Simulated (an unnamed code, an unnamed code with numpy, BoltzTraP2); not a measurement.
# LiF: band edges, effective masses and transport, part 2 of 3

How do electrons and holes move in LiF? Find the band edges, their curvature and the transport coefficients against doping.

unnamed code; DFT LDA, scalar-relativistic, plane waves, PAW.

So far, gap on the ground-state mesh (eV): step 2 (a first look on a coarse mesh) 7.60; step 3 (relaxation) 7.84; step 4 (tighter thresholds) 7.84; step 6 (curvature at the band edges) 7.84.

### Step 7. Boltzmann transport at constant relaxation time

The bands are interpolated by star functions and summed on a fine mesh. With rigid bands and one relaxation time τ, the Seebeck coefficient is free of τ and the conductivities scale with it.

This step: DFT LDA, scalar-relativistic, plane waves, PAW (unnamed code with numpy post-processing).

Numbers from this step:

```yaml
hole_density_of_states_mass_at_300_k: 3.77 m_e, all valleys
electron_density_of_states_mass_at_300_k: 0.886 m_e, all valleys; rough where light
gap_used: 7.835 eV
```

Rigid bands, constant relaxation time; rows that the mesh does not resolve are left out; y agrees with x. Transport, by row, the first 40 of 48 rows:

```
T (K)  doping (cm^-3, + holes)  mu - E_VBM (eV)  S x (uV/K)  S z (uV/K)  sigma/tau x (1/(Ω m s))  sigma/tau z (1/(Ω m s))  kappa_e/tau x (W/(m K s))  kappa_e/tau z (W/(m K s))  S² sigma/tau x (W/(m K² s))  S² sigma/tau z (W/(m K² s))  R_H, B along z (cm³/C)  Lorenz number (1e-8 V²/K²)  conductivity mass (m_e)  minority/majority carriers  mean S with tau ~ 1/DOS (uV/K)
  300                 -1.00e21            8.229       -27.4       -28.9                  2.85e19                  2.92e19                    2.05e14                    2.12e14                      2.13e10                      2.43e10                -0.00625                        2.41                    0.982                   1.10e-139                           -16.6
  300                 -3.00e20            8.015       -58.3       -56.1                  9.06e18                  9.47e18                    6.27e13                    6.52e13                      3.08e10                      2.98e10                 -0.0208                         2.3                    0.919                   1.40e-135                           -36.3
  300                 -1.00e20            7.917      -110.6      -110.3                  3.09e18                  3.28e18                    1.97e13                    2.05e13                      3.78e10                      3.99e10                 -0.0625                        2.11                    0.894                   1.80e-133                           -79.3
  300                 -3.00e19            7.858        -193      -194.4                  9.35e17                  9.86e17                    5.48e12                    5.72e12                      3.48e10                      3.73e10                  -0.208                        1.95                    0.888                   6.10e-132                          -154.7
  300                 -1.00e19            7.821      -280.7      -282.6                  3.13e17                  3.28e17                    1.77e12                    1.84e12                      2.47e10                      2.62e10                  -0.625                        1.88                    0.886                   7.60e-131                          -238.9
  300                 -3.00e18            7.787      -381.9      -383.9                  9.40e16                  9.84e16                    5.23e11                    5.46e11                      1.37e10                      1.45e10                   -2.08                        1.85                    0.886                   9.50e-130                          -338.6
  300                 -1.00e18            7.757      -475.9      -477.9                  3.13e16                  3.28e16                    1.74e11                    1.81e11                       7.10e9                       7.49e9                   -6.24                        1.85                    0.885                   8.80e-129                          -432.1
  300                 -1.00e17            7.697        -674        -676                  3.14e15                  3.28e15                    1.73e10                    1.81e10                       1.42e9                       1.50e9                   -62.4                        1.84                    0.885                   9.00e-127                          -629.9
  300                  1.00e17           0.1943       869.8       849.2                  4.12e14                  2.08e15                     2.50e9                    1.01e10                       3.12e8                       1.50e9                    62.9                        1.74                     2.91                   9.00e-127                           799.6
  300                  1.00e18           0.1348       671.4       650.8                  4.12e15                  2.08e16                    2.50e10                    1.01e11                       1.86e9                       8.80e9                    6.29                        1.74                     2.91                   9.00e-129                           601.2
  300                  3.00e18           0.1063       576.8       556.2                  1.24e16                  6.23e16                    7.51e10                    3.03e11                       4.11e9                      1.93e10                     2.1                        1.74                     2.91                   9.90e-130                           506.7
  300                  1.00e19           0.0748       473.5       452.8                  4.12e16                  2.07e17                    2.51e11                    1.01e12                       9.23e9                      4.25e10                   0.629                        1.74                     2.92                   8.80e-131                           403.4
  300                  3.00e19           0.0455       379.9         359                  1.23e17                  6.18e17                    7.54e11                    3.04e12                      1.78e10                      7.97e10                    0.21                        1.75                     2.93                   9.50e-132                           310.1
  300                  1.00e20           0.0112       280.1       258.5                  4.10e17                  2.02e18                    2.54e12                    1.01e13                      3.21e10                      1.35e11                  0.0629                        1.79                     2.98                   7.50e-133                           210.7
  300                  3.00e20          -0.0258       195.7       172.4                  1.22e18                  5.75e18                    7.80e12                    3.03e13                      4.65e10                      1.71e11                   0.021                        1.87                      3.1                   6.00e-134                           127.4
  300                  1.00e21          -0.0831       120.3        93.6                  3.95e18                  1.63e19                    2.72e13                    9.62e13                      5.71e10                      1.43e11                 0.00626                        2.08                      3.5                   2.00e-135                            54.6
  600                 -1.00e21            8.223         -54       -56.5                  2.83e19                  2.93e19                    3.93e14                    4.12e14                      8.27e10                      9.35e10                -0.00625                        2.32                    0.984                    5.30e-70                           -33.3
  600                 -3.00e20            8.004      -108.7      -106.8                  8.97e18                  9.31e18                    1.14e14                    1.19e14                      1.06e11                      1.06e11                 -0.0208                        2.13                    0.931                    1.20e-67                           -74.5
  600                 -1.00e20            7.892        -182      -180.2                  3.04e18                  3.20e18                    3.60e13                    3.74e13                      1.01e11                      1.04e11                 -0.0625                        1.96                     0.91                    3.20e-66                          -140.7
  600                 -3.00e19            7.809      -276.9      -275.8                  9.20e17                  9.68e17                    1.04e13                    1.08e13                      7.05e10                      7.37e10                  -0.208                        1.88                    0.903                    5.30e-65                          -232.1
  600                 -1.00e19            7.746      -368.9      -368.1                  3.07e17                  3.23e17                    3.44e12                    3.55e12                      4.18e10                      4.38e10                  -0.625                        1.85                    0.901                    5.30e-64                          -322.9
  600                 -3.00e18            7.682      -471.7        -471                  9.23e16                  9.71e16                    1.03e12                    1.06e12                      2.05e10                      2.15e10                   -2.08                        1.84                    0.901                    6.20e-63                          -425.2
  600                 -1.00e18            7.625      -566.1      -565.4                  3.08e16                  3.24e16                    3.42e11                    3.53e11                       9.86e9                      1.03e10                   -6.25                        1.84                      0.9                    5.60e-62                          -519.5
  600                 -1.00e17            7.505      -764.4      -763.7                  3.08e15                  3.24e15                    3.41e10                    3.52e10                       1.80e9                       1.89e9                   -62.5                        1.84                      0.9                    5.70e-60                          -717.7
  600                  1.00e17           0.4517       996.5       950.1                  3.87e14                  1.51e15                     5.98e9                    1.64e10                       3.85e8                       1.36e9                    64.6                        2.07                     3.71                    5.70e-60                           889.4
  600                  1.00e18           0.3327       798.1       751.7                  3.87e15                  1.51e16                    5.98e10                    1.64e11                       2.47e9                       8.51e9                    6.46                        2.07                     3.71                    5.70e-62                             691
  600                  3.00e18           0.2758       703.4         657                  1.16e16                  4.52e16                    1.79e11                    4.92e11                       5.75e9                      1.95e10                    2.15                        2.07                     3.71                    6.30e-63                           596.4
  600                  1.00e19           0.2134       599.9       553.4                  3.87e16                  1.50e17                    5.98e11                    1.64e12                      1.39e10                      4.61e10                   0.646                        2.07                     3.71                    5.60e-64                           492.8
  600                  3.00e19           0.1561       505.7       459.2                  1.16e17                  4.50e17                    1.79e12                    4.92e12                      2.97e10                      9.48e10                   0.215                        2.08                     3.72                    6.20e-65                           398.5
  600                  1.00e20           0.0922       403.8         357                  3.86e17                  1.48e18                    5.99e12                    1.64e13                      6.30e10                      1.89e11                  0.0646                         2.1                     3.75                    5.40e-66                           296.1
  600                  3.00e20           0.0307         314       266.7                  1.15e18                  4.29e18                    1.81e13                    4.90e13                      1.14e11                      3.05e11                  0.0216                        2.15                     3.85                    5.50e-67                           205.1
  600                  1.00e21          -0.0463         226       177.5                  3.78e18                  1.28e19                    6.08e13                    1.61e14                      1.93e11                      4.04e11                 0.00655                        2.31                     4.15                    3.70e-68                           112.8
  900                 -1.00e21            8.214         -79       -81.6                  2.81e19                  2.92e19                    5.58e14                    5.86e14                      1.75e11                      1.95e11                -0.00625                        2.21                     0.99                    1.50e-46                           -50.5
  900                 -3.00e20            7.982      -148.4      -147.8                  8.84e18                  9.17e18                    1.61e14                    1.70e14                      1.95e11                      2.00e11                 -0.0208                        2.03                    0.945                    1.00e-44                          -108.1
  900                 -1.00e20            7.852        -230      -228.7                  3.00e18                  3.13e18                    5.16e13                    5.42e13                      1.58e11                      1.64e11                 -0.0625                        1.92                    0.927                    1.60e-43                          -184.6
  900                 -3.00e19            7.742      -328.7      -327.4                  9.04e17                  9.46e17                    1.52e13                    1.59e13                      9.77e10                      1.01e11                  -0.208                        1.87                    0.921                    2.20e-42                          -281.1
  900                 -1.00e19            7.652      -421.9      -420.7                  3.02e17                  3.16e17                    5.03e12                    5.27e12                      5.37e10                      5.59e10                  -0.625                        1.85                    0.919                    2.10e-41                          -373.6
  900                 -3.00e18            7.557      -525.1      -523.9                  9.06e16                  9.48e16                    1.51e12                    1.58e12                      2.50e10                      2.60e10                   -2.08                        1.85                    0.919                    2.40e-40                          -476.5
  900                 -1.00e18            7.471      -619.6      -618.4                  3.02e16                  3.16e16                    5.02e11                    5.25e11                      1.16e10                      1.21e10                   -6.25                        1.85                    0.919                    2.20e-39                            -571
  900                 -1.00e17            7.292        -818      -816.8                  3.02e15                  3.16e15                    5.01e10                    5.25e10                       2.02e9                       2.11e9                   -62.5                        1.84                    0.919                    2.20e-37                          -769.3
```

Mean of the diagonal. The Seebeck coefficient by p-type doping:

```
p-type doping (cm^-3)  300 K (μV/K)  600 K (μV/K)  900 K (μV/K)
               1.0e17           863           981          1074
               1.0e18           664           783           876
               3.0e18           570           688           781
               1.0e19           467           584           678
               3.0e19           373           490           583
               1.0e20           273           388           480
               3.0e20           188           298           388
               1.0e21           111           210           293
```

The density of states by energy, zero at the valence-band maximum; read off at these points:

```
energy (eV)  density of states (states/eV/cell)
      -1.50                                4.22
      -1.25                                4.19
      -1.00                                7.52
      -0.75                                7.64
      -0.50                                12.5
      -0.25                                2.58
       0.00                               0.117
       0.25                                   0
       0.50                                   0
       0.75                                   0
       1.00                                   0
       1.25                                   0
       1.50                                   0
       1.75                                   0
       2.00                                   0
       2.25                                   0
       2.50                                   0
       2.75                                   0
       3.00                                   0
       3.25                                   0
       3.50                                   0
       3.75                                   0
       4.00                                   0
       4.25                                   0
       4.50                                   0
       4.75                                   0
       5.00                                   0
       5.25                                   0
       5.50                                   0
       5.75                                   0
       6.00                                   0
       6.25                                   0
       6.50                                   0
       6.75                                   0
       7.00                                   0
       7.25                                   0
       7.50                                   0
       7.75                                   0
       8.00                              0.0865
       8.25                               0.155
       8.50                               0.202
       8.75                               0.276
       9.00                               0.334
       9.25                               0.399
```

Settings: bands on 21×21×12 points, 2118 star functions (5 a point), sums on 121×121×70; no shift of the gap.

The thermal density-of-states mass of electrons, 0.89 mₑ, agrees with 0.87 mₑ from the curvature and the valley count.

Measured cost of this study's runs, whether or not they are used above (unnamed code, LDA, LiF, 4 atoms, cutoff 420 eV), all on 2 threads of Arm Neoverse V2, shared host:

| run | k-mesh | dense mesh | runs | wall time |
| --- | --- | --- | --- | --- |
| SCF | 6×6×4 | – | 1 | 0.61 s |
| cell relaxation | 9×9×6 | – | 2 | 8.4 to 13 s each |
| SCF, dense-mesh levels and bands, from a saved state | 9×9×6 | 21×21×12 | 1 | 9.2 s |
| SCF and states at listed k-points, from a saved state | 9×9×6 | – | 1 | 3.7 s |

(Continued in part 3 of 3.)

[Launcher and loader lines and one remark on files are left out of these logs.]

[Logs are printed without paths, hosts, clocks, repeated set-up lines and the standing remarks that a program may print on its own settings, such as how far it seeks lower states.]

[Hosts, paths, dates, database ids (printed as entryN), source tags and the programs' standing remarks are cut or masked in the printed files.]
